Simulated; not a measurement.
# SiC (F-43m): Na_Si, q = −2, part 2 of 2

How does the lattice of SiC (F-43m) respond to Na_Si at charge −2, and which states lie at the filling edge? The model is a cell of 54 host atoms with 1 Si taken out and 1 Na put in.

Plane-wave PAW DFT, r2SCAN; relaxation and single points of a defect supercell at fixed charge in a uniform background.

So far: The starting structure; Relaxing the atoms, r2SCAN.

## (3) Single point

Level of this step: plane-wave PAW DFT, r2SCAN; single point of a charged defect supercell on the structure relaxed with r2SCAN; PAW set soft_1.

This run also reports how far each state near the gap is spread, and the spin density at the nuclei.

Contents of qm2_M1.point/input.yaml:

```yaml
crystal:
  checkpoint: "../qm2_M1.relax.run"
  host: checkpoint
total_charge: -2
basis:
  ecutwfc: 500
  xc_grid: 2
hamiltonian:
  xc: r2scan
  pseudopotentials: { kind: paw, paw: { folder: soft_1 } }
kpoints:
  mp_grid: { grid: [2, 2, 2], shift: [0.5, 0.5, 0.5] }
magnetization:
  spin_polarized: true
  initial_magnetization: 1
  spin_locking: { lock_magnetization: hard }
scf:
  occupations: { method: fermi_dirac, width: 0.01 }
  max_iter: 80
output:
  forces: true
  eigenvalues: true
  charged_corrections:
    epsilon: 7.06
    static_epsilon: 10.43
    defect_position: [0.333333, 0.666667, 0.666667]
  eigenstates: { localisation: true }
  populations: true
  efg: {}
checkpoint:
  read: "../qm2_M1.relax.run"
  write: "../qm2_M1.point.run"
  compress: false
  write_wavefunctions: false
  write_every: 100000
```

Started as:

```sh
$ dft run input.yaml --threads 4 --pin off --max-ram 7536MiB --backend cpu --events-out ev --progress --plain --runs-dir out
```

Numbers of over 12 decimals in the logs are rounded to 6 here.

Output:

```text
[...]
crystal.checkpoint: the structure is that of <dir>, a `relax` run, at its step 11: its result, under r2scan at a charge of -2 e; 54 atoms read, 0 with a starting moment; crystal.structure_sha256 for this input is
[...]
Crystal: 54 atoms, lattice volume = 558.142 Å³
Basis set: ecut = 500 eV, 14163 PW (Γ), exchange–correlation on 144×144×144 points (8 copies of the dense FFT grid, shifted against one another)
Bands: 166, of which v1, the nominal top of the filled ones, is band 112 counted from 1 (111 counted from 0)
Symmetry: 1 space group operations
[...]
k-points: 4 of 8 (time reversal used)
[...]
Stability of the state it starts from, as read at its close in the collinear treatment: not read, because the mixer in use, unlike msr1, does not test its closes by its own steps (another_mixer); its run was given moments
Starting moments: Σ|m| = 1 μB on 54 of 54 sites; this step starts from the density that it was given
[...]
SCF iter  10: F=-24887.616712 eV  HF=-24887.616712 eV  |F-HF|=5.09e-11  |Δ(HF+E_count)|=   5.13e-9  Δρ=6.83e-7 (↑4.32e-7 ↓6.83e-7)  dr2=4.76e-9  dr2_τ=5.80e-11  dr2_m=4.11e-10  M=1.000 μB ∫|m|=1.169 μB  ethr=8.25e-12  ⟨swp⟩=3.5  Hψ=2904  notcnv=0
SCF 1 converged in 10 iterations: F = -24887.616712 eV  dr2 = 4.76e-9
[...]
this state was not tested for a lower state beside it, because the mixer in use, unlike msr1, does not test its closes by its own steps (another_mixer; see scf.mixing.algorithm and scf.lower_state_search)
SCF converged after 10 iterations
Magnetization: 1.0000 μB (112.0000 up, 111.0000 down)
Absolute magnetization: 1.1719 μB (∫|ρ↑−ρ↓|, with the PAW one-centre terms)
[...]
Per-site moments (μB) at R_I (Å): [(-0.000102857, 0.776183), (0.000461277, 0.779781), (-9.803132848522985e-5, 0.777142), [... 51 left out ...]
Free energy (F): -24887.616712 eV
[...]
Internal energy: -24887.615448 eV  (E = F + TS)
E sigma→0 (E₀):  -24887.616080 eV
Entropy (-TS):   -0.001263 eV (-0.023 meV/atom)
Fermi energy:    10.660453 (↑ 10.908082, ↓ 10.660453) eV
[...]
--- Forces (eV/Å), atoms counted from 1 ---
  atom   1  Si     0.00341431    -0.00064414     0.00074882
  atom   2  C     -0.00215608     0.00030293     0.00122862
  [... 10 atoms left out ...]
  atom  13  Si    -0.00615133     0.02913069    -0.00671529
  [... 4 atoms left out ...]
  atom  18  C     -0.00582212    -0.00198491     0.00849160
  [... 4 atoms left out ...]
  atom  23  Si    -0.00253201    -0.00030380    -0.00035305
  [... 1 atom left out ...]
  atom  25  Si     0.00883315    -0.01094454     0.00083969
  [... 4 atoms left out ...]
  atom  30  C      0.00134704    -0.01154334     0.01171855
  atom  31  Si     0.00069998     0.00302924     0.00308511
  [... 2 atoms left out ...]
  atom  34  C     -0.00144359    -0.00050744    -0.01301198
  atom  35  Na     0.00121477     0.00555555    -0.00194925
  atom  36  C      0.00404170     0.00280894     0.00392198
  [... 16 atoms left out ...]
  atom  53  Si    -0.00425045    -0.00388992    -0.00420848
  [... 1 atom left out ...]
  max |Σ_I F_I| component: 1.11e-2 eV/Å
--- PAW observables at the nuclei: V_zz in 10²¹ V/m², potentials from the cell's mean, atoms counted from 1 ---
  [... 24 lines on atoms farther from the defect left out ...]
  atom  13  Si V_zz =    -2.388197   η = 0.4740   by run symmetry: allowed
            electrostatic potential = -1361.610840 V   contact ρ = 12850.722229 e/Å³   contact ρ_s (e/Å³): all electrons -0.092689, valence -0.087035
  [... 8 lines on atoms farther from the defect left out ...]
  atom  18  C  V_zz =    -1.025847   η = 0.0946   by run symmetry: allowed
[...]
atom  23  Si V_zz =    -2.998740   η = 0.6303   by run symmetry: allowed
[...]
atom  25  Si V_zz =    -2.371945   η = 0.4683   by run symmetry: allowed
[...]
atom  30  C  V_zz =    -1.007761   η = 0.0965   by run symmetry: allowed
[...]
atom  31  Si V_zz =    -3.041482   η = 0.5210   by run symmetry: allowed
[...]
atom  34  C  V_zz =    +0.395684   η = 0.4713   by run symmetry: allowed
[...]
atom  35  Na V_zz =    -1.069528   η = 0.9477   by run symmetry: allowed
[...]
atom  36  C  V_zz =    -2.425624   η = 0.0160   by run symmetry: allowed
[...]
atom  53  Si V_zz =    -2.998630   η = 0.6330   by run symmetry: allowed
[...]
--- Charged-cell corrections in eV (Makov–Payne, q = -2.000 e, ε = 7.060 of the electrons, 10.430 with the ions) ---
[...]
E_corr1          = +1.430985  (monopole, q²α_M/2εL)
  F Makov-Payne    = n/a  (the rows are of the electrons' constant alone; dft place-levels tells what screens the charge)
[...]
--- Band table (eV; the first three rows and the last of 8) ---
[...]
[... further k-points left out ...]
--- Löwdin populations: 54 sites ---
  site symbol       q [e]    m [muB]
     0     Si      2.9752    -0.0003
     1      C      4.9861     0.0008
  [... 10 atoms left out ...]
    12     Si      2.9670    -0.0112
  [... 4 atoms left out ...]
    17      C      5.1032     0.2281
  [... 4 atoms left out ...]
    22     Si      2.9636     0.0004
  [... 1 atom left out ...]
    24     Si      2.9672    -0.0113
  [... 4 atoms left out ...]
    29      C      5.1017     0.2315
    30     Si      2.9631     0.0010
  [... 2 atoms left out ...]
    33      C      5.0335     0.4029
    34     Na      8.2742    -0.0037
    35      C      5.1858     0.0068
  [... 16 atoms left out ...]
    52     Si      2.9635     0.0004
  [... 1 atom left out ...]
  spilling = 0.010358 (of n_electrons = 223.000000)
```

Elapsed: 84 s, on 4 threads of Arm Neoverse V2, shared host; peak memory 2.9 GiB.

States next to the filling edge at the first k-point, on the run's own zero (eigenstates.tsv). The participation number counts the atoms that a state is spread over, of 54; bands count from 0.

```csv
spin,band,energy (eV),occupation,participation,largest share on,share
down,104,8.415,1.00,33.4,C50,0.05
down,105,8.524,1.00,34.3,C36,0.06
down,106,8.530,1.00,34.3,C36,0.06
down,107,8.955,1.00,35.5,C26,0.05
down,108,8.961,1.00,35.8,C6,0.05
down,109,10.238,1.00,5.3,C36,0.41
down,110,10.690,0.05,5.9,C18,0.28
down,111,10.788,0.00,5.6,C34,0.39
down,112,12.132,0.00,47.6,Si49,0.03
down,113,12.138,0.00,47.9,Si9,0.03
down,114,12.144,0.00,48.1,Si11,0.03
up,106,8.497,1.00,34.4,C36,0.06
up,107,8.921,1.00,34.5,C6,0.05
up,108,8.926,1.00,34.4,C14,0.05
up,109,9.961,1.00,6.7,C34,0.35
up,110,10.132,1.00,5.8,C36,0.38
up,111,10.183,1.00,6.2,C30,0.27
up,112,12.124,0.00,47.6,Si49,0.03
up,113,12.132,0.00,47.8,Si3,0.03
up,114,12.137,0.00,48.1,Si37,0.03
up,115,12.894,0.00,44.4,Si41,0.04
up,116,12.899,0.00,44.3,Si19,0.04
```

Valence electrons by atom (Löwdin), nearest atoms first, with the excess over far atoms of the same element, which can also hold differences between inequivalent host sites (the log counts sites from 0):

```
atom  distance from the centre (Å)  electrons  excess
Na35                          0.03      8.274       -
 C36                          2.11      5.186   0.197
 C30                          2.14      5.102   0.113
 C18                          2.14      5.103   0.115
 C34                          2.17      5.034   0.045
Si31                          3.06      2.963  -0.011
Si25                          3.07      2.967  -0.007
Si53                          3.07      2.963  -0.011
```

The largest moments in the atoms' spheres: C34 0.21, C30 0.12, C18 0.12, C20 0.04, C50 0.04, C42 0.02 μB.

Isotropic hyperfine couplings from the contact spin densities (Fermi contact term with core polarisation, no dipolar part), the largest:

```
atom  isotope  distance from the centre (Å)  contact spin density (e/Å³)  A (MHz)
 C34      13C                          2.17                        0.291     48.5
 C30      13C                          2.14                        0.154     25.6
 C18      13C                          2.14                        0.152     25.3
Si21     29Si                          3.08                       -0.160     21.0
Si51     29Si                          3.08                       -0.159     21.0
Si33     29Si                          3.08                       -0.143     18.9
Si25     29Si                          3.07                      -0.0937     12.3
Si13     29Si                          3.07                      -0.0927     12.2
Si29     29Si                          3.07                      -0.0886     11.7
Si17     29Si                          3.07                      -0.0875     11.5
```

From the caveats of place-levels on the r2SCAN run of this state at a 2×2×2 shifted mesh, each cut to its opening words:

- charge −2 (1 μB): it parts from the run at its places by a charge that spreads by about 1.3 Å along one vector (1.3 Å or more is wide), by its potential at epsilon 7.06, taken [...]
- charge −2 (1 μB): a band-filling correction moves a carrier to the host's band edge, which changes its energy by -0.216 eV
- charge −2 (1 μB): its alignment with the host at atomic sites is doubtful: the mean over the far sites moves by +0.3200 eV from their farther parts to their nearer, more than [...]
- charge −2 (1 μB): flagged: stability check not made

## (4) What came out

```json
{
  "charge": "−2",
  "total moment": "1.00 μB, locked in the input",
  "energy gained in the first finished relaxation of this state as set up": "4.23 eV, from the randomly displaced start",
  "largest displacement from the ideal sites": "0.28 Å",
  "neighbours of Na35": "C 2.14, C 2.14, C 2.14, C 2.14, Si 3.05, Si 3.06, Si 3.06, Si 3.07, Si 3.07, Si 3.07, Si 3.07, Si 3.08, Si 3.08, Si 3.08 Å",
  "move of Na35 off its site": "0.04 Å",
  "states at the filling edge": "highest filled above lowest empty",
  "largest moment in an atom's sphere": "0.21 μB on C34"
}
```

**Reading.** At charge −2 the cell relaxes by 4.23 eV from its start (a figure that depends in part on that start) in its first finished relaxation; after the last one (r2SCAN) atoms stand up to 0.28 Å from the ideal sites. place-levels (r2SCAN) holds charge −2 at 1 μB, and puts (−1/−2) at 1.78 eV (with band filling) above the valence top, with a gap of 1.71 eV. The energy fell by 4.233 eV from the randomly displaced start; against the sites as typed, C34 ends farthest off, by 0.28 Å, once the mean shift is taken out. Against a neutral run at the same places, place-levels reads the difference in charge as wide (1.32 Å where it is widest against the cell, wide from 1.31 Å); the carrier so read can be that of either run. Under r2SCAN at a 2×2×2 shifted mesh, the highest filled level lies above the lowest empty one, over k-points or spin channels, under a smearing of 0.01 eV. Under r2SCAN at a 2×2×2 shifted mesh, the place-levels run that reads this state adds a band-filling term of -0.22 eV, which it does where it finds carriers beyond a band edge of the host. What this leaves open: r2SCAN makes the gap too small and tends to spread out bound carriers.

[Logs are printed without paths, hosts, clocks, repeated set-up lines and the standing remarks that a program may print on its own settings, such as how far it seeks lower states.]

[Hosts, paths, dates, database ids (printed as entryN), source tags and the programs' standing remarks are cut or masked in the printed files.]

[A defect's name tells the site on which it was built; relaxed atoms can leave that site.]

[For some hosts the program warned that the k-mesh of the response run may be too coarse for force constants and the static dielectric constant; such warnings are not shown here.]
